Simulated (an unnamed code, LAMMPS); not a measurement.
# How settings change the result for liquid acetonitrile at 298 K (186 atoms)

One fixed geometry of liquid acetonitrile at 298 K (186 atoms) is solved on a ladder of settings. A setting counts as converged where the r.m.s. difference of forces stays under 1 % of the r.m.s. force.

Method: Kohn-Sham DFT, PBE+D3(BJ), PAW (set soft_2), plane waves, in the unnamed code.

### 1. Starting point

The cell holds 186 atoms: 62 C, 31 N and 93 H. Its edges and angles: a = 13.929 Å, b = 13.929 Å, c = 13.929 Å, α = 90.0°, β = 90.0°, γ = 90.0°. 31 acetonitrile placed at random, at 0.782 g/cm³; overlaps pushed apart, then 10 ps at 398 K with MMFF94 bonds, angles, torsions, charges and radii (Halgren, J. Comput. Chem. 17, 490 (1996)) in harmonic and 12-6 forms. Snapshot after 20 ps at 298 K and fixed volume. The starting density is a measured one.

Limits known from the start: The network of contacts between molecules at the start is that of the classical potential that made the cell, and needn't be the one that DFT or experiment would give. The Brillouin zone is sampled at Γ only, in a cell whose shortest periodic width is 14 Å.

### 2. How the cell was made

A classical potential makes the cell.

This step: classical MD, MMFF94 bonds, angles, torsions, charges and radii (Halgren, J. Comput. Chem. 17, 490 (1996)) in harmonic and 12-6 forms (LAMMPS 22 Jul 2025 - Update 4).

The input, in.lmp:

```
# liquid acetonitrile
units real
atom_style full
boundary p p p
bond_style harmonic
angle_style harmonic
dihedral_style opls
improper_style harmonic
special_bonds lj 0 0 0.5 coul 0 0 0.75
read_data data.lmp
neigh_modify delay 0 every 1 check yes one 4000
comm_modify cutoff 12.0
timestep 0.5
thermo_style custom step time temp pe press density
thermo_modify norm yes
# push overlapping molecules apart
pair_style soft 2.6
pair_coeff * * 0.0
variable a equal ramp(1,60)
fix ad all adapt 1 pair soft a * * v_a
velocity all create 398 466773 mom yes dist gaussian
fix lim all nve/limit 0.03
fix lan all langevin 398 398 50 466774 zero yes
thermo 1000
run 3000 post no
unfix ad
pair_style lj/cut/coul/long 9.0
pair_modify mix arithmetic tail yes
pair_coeff 1 1 0.0678 3.3680   # C
pair_coeff 2 2 0.0678 3.5530   # C
pair_coeff 3 3 0.0721 3.3270   # N
pair_coeff 4 4 0.0216 2.5400   # H
kspace_style pppm 1.0e-4
thermo 100
# [... 16 lines left out ...]
compute msd all msd com yes
thermo 5000
fix md all nvt temp 298 298 100
run 20000 post no
print "== T298: mean square displacement over the hold $(c_msd[4]:%.2f) A^2"
unfix md
uncompute msd
write_dump all custom T298.dump id type xs ys zs modify sort id
```

Run with:

```bash
lmp -in in.lmp -log none -nocite
```

Numbers of over 12 decimals in the logs are rounded to 6 here.

Log:

```text
LAMMPS (22 Jul 2025 - Update 4)
Reading data file ...
  orthogonal box = (0 0 0) to (13.92888 13.92888 13.92888)
  186 atoms
  orthogonal box = (0 0 0) to (13.92888 13.92888 13.92888)
  155 bonds
  217 angles
   Step          Time           Temp          PotEng         Press         Density
         0   0              398            0.078350872    3022.2768      0.78200056
      1000   500            440.08618      0.89084313     418.92697      0.78200056
      2000   1000           408.41193      0.93687713     6120.5111      0.78200056
      3000   1500           432.18489      0.91522748     10591.353      0.78200056
PPPM initialization ...
  G vector (1/distance) = 0.29309909
  grid = 8 8 8
  estimated relative force accuracy = 1.8724494e-05
   Step          Time           Temp          PotEng         Press         Density
[... 14 lines left out ...]
      2000   1000           412.05476     -0.50736663     1703.45        0.78200056
   Step          Time           Temp          PotEng         Press         Density
      2000   1000           412.05476     -0.50736663     1703.45        0.78200056
[... 5 lines left out ...]
   Step          Time           Temp          PotEng         Press         Density
[... 4 lines left out ...]
   Step          Time           Temp          PotEng         Press         Density
[... 2 lines left out ...]
     25000   24000          280.67875     -0.57571042     3547.3854      0.78200056
     30000   29000          288.48989     -0.69434822     5958.7967      0.78200056
     35000   34000          280.02383     -0.63072235     4510.4253      0.78200056
     37000   36000          294.96765     -0.60305539     3132.9525      0.78200056
== T298: mean square displacement over the hold 31.04 A^2
```

The input also reads data.lmp (atoms, bonds and types; not printed here).

### 3. Plane-wave single point

This run is the reference for what follows, at a cutoff of 420 eV.

The input, input.yaml:

```yaml
crystal:
  lattice:
    - [13.92888, 0.0, 0.0]
    - [0.0, 13.92888, 0.0]
    - [0.0, 0.0, 13.92888]
  atoms:
    - { symbol: C, position: [0.58367, 0.7368, 0.63758] }
    - { symbol: C, position: [0.59574, 0.78765, 0.7309] }
    - { symbol: "N", position: [0.60287, 0.81706, 0.80883] }
    - { symbol: H, position: [0.57772, 0.79029, 0.58276] }
    - { symbol: H, position: [0.51703, 0.69295, 0.63661] }
    - { symbol: H, position: [0.64984, 0.69183, 0.62382] }
    - { symbol: C, position: [0.54977, 0.37185, 0.64125] }
    - { symbol: C, position: [0.45348, 0.37132, 0.67701] }
    - { symbol: "N", position: [0.37349, 0.36866, 0.70773] }
    - { symbol: H, position: [0.57809, 0.30205, 0.60995] }
    - { symbol: H, position: [0.60109, 0.40488, 0.68571] }
    - { symbol: H, position: [0.55402, 0.42089, 0.58011] }
    - { symbol: C, position: [0.26844, 0.12823, 0.72312] }
    - { symbol: C, position: [0.34318, 0.12367, 0.79904] }
    - { symbol: "N", position: [0.3961, 0.11585, 0.86069] }
    - { symbol: H, position: [0.1982, 0.15399, 0.7418] }
    - { symbol: H, position: [0.25443, 0.05669, 0.68996] }
    - { symbol: H, position: [0.30464, 0.16842, 0.66614] }
    - { symbol: C, position: [0.08321, 0.66728, 0.87786] }
    - { symbol: C, position: [0.16764, 0.68816, 0.82015] }
    - { symbol: "N", position: [0.23075, 0.70127, 0.76922] }
    - { symbol: H, position: [0.01767, 0.65609, 0.83714] }
    - { symbol: H, position: [0.062, 0.72622, 0.92376] }
    - { symbol: H, position: [0.09697, 0.60779, 0.92677] }
    - { symbol: C, position: [0.23626, 0.12428, 0.07052] }
    - { symbol: C, position: [0.17788, 0.11412, 0.98094] }
    - { symbol: "N", position: [0.14334, 0.10807, 0.90488] }
    - { symbol: H, position: [0.30821, 0.10028, 0.0578] }
    - { symbol: H, position: [0.20271, 0.08682, 0.13273] }
    - { symbol: H, position: [0.25083, 0.20026, 0.0932] }
    - { symbol: C, position: [0.38412, 0.87138, 0.18544] }
    - { symbol: C, position: [0.43408, 0.79056, 0.14638] }
    [... 148 atom lines left out ...]
    - { symbol: C, position: [0.5966, 0.04994, 0.71552] }
    - { symbol: C, position: [0.63923, 0.14164, 0.7335] }
    - { symbol: "N", position: [0.68232, 0.21218, 0.74613] }
    - { symbol: H, position: [0.57559, 0.01871, 0.7837] }
    - { symbol: H, position: [0.65077, 0.00171, 0.68195] }
    - { symbol: H, position: [0.53474, 0.06428, 0.66626] }
kpoints:
  mp_grid: { grid: [1, 1, 1] }
hamiltonian:
  xc: pbe
  dispersion: d3bj
scf:
  occupations: { method: fixed }
output:
  forces: true
  stress: true
  populations: true
  dos:
    method: { smearing: { sigma: 0.08 } }
    de: 0.1
    projected: { site_lists: { C: [C], H: [H], "N": ["N"] } }
  eigenvalues: true
  write_density: true
  write_potential: true
  volumetric_format: npy
  elf: true
```

Run with:

```bash
dft run input.yaml --threads 4 --pin off --max-ram 8192MiB --backend cpu --events-out ev --progress --plain --runs-dir out
```

Log:

```text
Engine: dft, aarch64-unknown-linux-gnu
Pseudopotentials: kind: paw
Pseudopotential: C, paw, valence charge 4, recommended cutoff 420 eV (normal), C.paw
Pseudopotential: N, paw, valence charge 5, recommended cutoff 420 eV (normal), N.paw
Pseudopotential: H, paw, valence charge 1, recommended cutoff 420 eV (normal), H.paw
[... 5 lines on functional and potentials left out ...]
Crystal: 186 atoms, lattice volume = 2702.394 Å³
Basis set: ecut = 420 eV, 52635 PW (Γ), exchange–correlation on 192×192×192 points (8 copies of the dense FFT grid, shifted against one another)
Bands: 434, of which v1, the nominal top of the filled ones, is band 248 counted from 1 (247 counted from 0)
Symmetry: 1 space group operations
Space group: P1 (ITA 1), of the structure as read, at distance tolerance 1.4e-4 Å
k-points: 1
[... 7 lines on functional and potentials left out ...]
Initial density: superposition of atomic densities (neutral atoms: chi_scale 0, normalization atom), corrected by the library's trained network
Initial wavefunctions: pseudopotential atomic-orbital guess
Functional: x = pbe(κ = 0.804, μ = 0.219515), c = pbe(β = 0.066725)
SCF iter   1: F=—  HF=-28939.338671 eV  |F-HF|=—  |Δ(HF+E_count)|=         —  Δρ=3.42e-3  dr2=4.91e-1  ethr=1.77e-3  ⟨swp⟩=5.0  Hψ=1474  notcnv=0  defer=180
preconditioner: auto → Resta (q_TF=auto, 2.057 Å⁻¹)  ε∞=2.3  [insulator: Δε(μ)=6.098 eV  Ē_g=14.185 eV  n_scr=388 (ndim 8)  ℏωp=15.9 eV  f_vac=0.279  ε∞_Penn≈2.3]
SCF iter   2: F=—  HF=-28939.382411 eV  |F-HF|=—  |Δ(HF+E_count)|=   4.37e-2  Δρ=2.14e-3  dr2=1.62e-1  ethr=9.90e-5  ⟨swp⟩=2.0  Hψ=754  notcnv=0  defer=184
SCF iter   3: F=—  HF=-28939.386128 eV  |F-HF|=—  |Δ(HF+E_count)|=   3.72e-3  Δρ=1.05e-3  dr2=5.79e-2  ethr=3.28e-5  ⟨swp⟩=3.0  Hψ=506  notcnv=0  defer=184
SCF iter   4: F=—  HF=-28939.385607 eV  |F-HF|=—  |Δ(HF+E_count)|=   5.22e-4  Δρ=3.04e-4  dr2=4.37e-3  ethr=1.17e-5  ⟨swp⟩=4.0  Hψ=492  notcnv=0  defer=184
SCF iter   5: F=—  HF=-28939.384820 eV  |F-HF|=—  |Δ(HF+E_count)|=   7.86e-4  Δρ=2.40e-4  dr2=2.01e-3  ethr=8.81e-7  ⟨swp⟩=2.0  Hψ=746  notcnv=0  defer=184
SCF iter   6: F=—  HF=-28939.384470 eV  |F-HF|=—  |Δ(HF+E_count)|=   3.51e-4  Δρ=1.07e-4  dr2=3.75e-4  ethr=4.05e-7  ⟨swp⟩=2.0  Hψ=502  notcnv=0  defer=184
SCF iter   7: F=—  HF=-28939.384417 eV  |F-HF|=—  |Δ(HF+E_count)|=   5.23e-5  Δρ=2.87e-5  dr2=2.79e-5  ethr=7.55e-8  ⟨swp⟩=2.0  Hψ=502  notcnv=0  defer=184
SCF iter   8: F=—  HF=-28939.386857 eV  |F-HF|=—  |Δ(HF+E_count)|=   2.44e-3  Δρ=2.29e-5  dr2=1.79e-5  ethr=5.64e-9  ⟨swp⟩=2.0  Hψ=498  notcnv=0  defer=183
SCF iter   9: F=—  HF=-28939.386854 eV  |F-HF|=—  |Δ(HF+E_count)|=   3.49e-6  Δρ=5.09e-6  dr2=7.74e-7  ethr=3.61e-9  ⟨swp⟩=2.0  Hψ=497  notcnv=0  defer=183
SCF iter  10: F=—  HF=-28939.386854 eV  |F-HF|=—  |Δ(HF+E_count)|=   9.27e-8  Δρ=2.34e-6  dr2=1.91e-7  ethr=1.56e-10  ⟨swp⟩=2.0  Hψ=499  notcnv=0  defer=183
SCF iter  11: F=-28939.386854 eV  HF=-28939.386854 eV  |F-HF|=8.07e-8  |Δ(HF+E_count)|=   9.66e-9  Δρ=1.71e-6  dr2=9.81e-8  ethr=2.02e-11  ⟨swp⟩=20.0  Hψ=4276  notcnv=0
SCF 1 converged in 11 iterations: F = -28939.386854 eV  dr2 = 9.81e-8
  greatest PAW one-centre occupation: 0.844 electrons in one spin orbital (limit 2), on the N atom at site 128 (counted from 0), in its partial waves of l = 0
WARN: The input density's exchange-correlation potential varies sharply where the density is thin. Do not read a vacuum level from v_tot or v_xc, or from such a field of the output density. On a cell that repeats whose density bears no net charge and no dipole along the vacuum's axis use v_es (v_loc + v_h of the components); [...]
SCF converged after 11 iterations
Free energy (F): -28939.386854 eV
Harris-Foulkes:  -28939.386854 eV  (|F-HF|=8.07e-8)
Internal energy: -28939.386854 eV  (E = F + TS)
E sigma→0 (E₀):  -28939.386854 eV
Fermi energy:    -3.603533 eV
--- Per-component energies (eV) ---
  E_band       = -4368.278631
  E_kinetic    = 10761.557415
  E_local      = -32910.910772  (includes V_loc(G=0)·N_el)
  E_nonlocal   = 3350.214258
  E_hartree    = 11253.089525
  E_xc         = -5577.298988
  E_vxc        = -6987.870110  (∫ρ·V_xc dr)
  E_paw        = -10163.062383  (= ΣΔE_a)
  E_vpaw       = -1087.326796  (= ΣTr[D̂ρ^β])
  E_aug_tail   = -0.121467  (compensation charges beyond the density's cutoff)
  E_ewald      = -5644.603874
  E_disp       = -8.250568  (pairwise vdW)
  E_smearing   = -0.000000  (= −TS)
  E_closure    = 0.000000  (closes the sum)
  Σ components = -28939.386854   (vs F -28939.386854, Δ=0.00e0)
--- Forces (eV/Å), atoms counted from 1 ---
  atom   1  C      0.83286306    -0.35670041     1.15011294
  atom   2  C     -0.25679789    -1.08865703    -0.29539265
  atom   3  N      0.08321200     0.19510516    -0.29743298
  atom   4  H     -0.10839953     0.51209848    -0.77029334
  atom   5  H      0.50615900     0.23599943     0.13432447
  atom   6  H     -0.89593324     0.38913809     0.18285545
  atom   7  C      0.14081404    -0.74259073    -2.31718823
  atom   8  C     -3.08966900    -0.51529772     1.42150626
  atom   9  N      2.94125663     0.16432980    -1.08976050
  atom  10  H     -0.78080953     0.77427224     0.89797918
  atom  11  H      0.93461978     0.28957518     1.55457453
  atom  12  H     -0.37578516     0.19243556    -0.43835729
  atom  13  C      1.83967820    -0.97910006    -0.59440598
  atom  14  C     -3.55004208    -0.07572990    -2.46313777
[...]
atom 185  H     -0.41254424     0.30855885     0.06721443
  atom 186  H      0.35092045    -0.63195548     0.50003508
  max |Σ_I F_I| component: 1.13e-4 eV/Å
--- Stress (GPa, compression-positive) ---
        0.242037      -0.216649      -0.499839
       -0.216649       0.495589       0.309258
       -0.499839       0.309258      -0.154957
  P = ⅓ Tr σ = 0.1942 GPa (1.942 kbar)
--- Band table (eV) ---
  k-point 0: bands = ["-19.3462", "-19.2733", "-19.1831", "-19.1425", [... 418 levels ...], "7.9415", "7.9598", "7.9843", "8.0048", "8.0269", "8.0601", "8.0776", "8.0915", "8.1127", "8.1741", "8.2019", "8.2110"]
--- Löwdin populations: 186 sites ---
  site symbol       q [e]
     0      C      4.4699
     1      C      3.7757
     2      N      5.2277
[...]
185      H      0.7665
  spilling = 0.016055 (of n_electrons = 496.000000)
```

The job ended after 90 s (4 threads of Arm Neoverse N1, shared host; peak memory 3.3 GiB).

The program notes that the exchange-correlation potential is rough where the density is thin.

The run gave:

```yaml
free_energy: -28939.3869 eV
free_energy_per_atom: -155.5881 eV/atom
scf_cycles: 11
pressure: 0.1942 GPa
r_m_s_force_component: 0.9816 eV/Å
longest_force: 4.493 eV/Å
fermi_energy: -3.604 eV
spacing_of_highest_filled_and_lowest_empty_level: 5.851 eV
spilling_of_the_projection: 0.01605
```

The r.m.s. force component of 0.98 eV/Å and the pressure of 0.19 GPa set the scale for the differences below.

[end of part 1 of 4]

[Logs are printed without paths, hosts, clocks, repeated set-up lines and the standing remarks that a program may print on its own settings, such as how far it seeks lower states.]

[Hosts, paths, dates, database ids (printed as entryN), source tags and the programs' standing remarks are cut or masked in the printed files.]

[The MMFF94 radii named for the starting cell were scaled by 0.96; in molecules described by MMFF94, hydrogen bound to N, O or S took a small fixed 12-6 site in their place.]
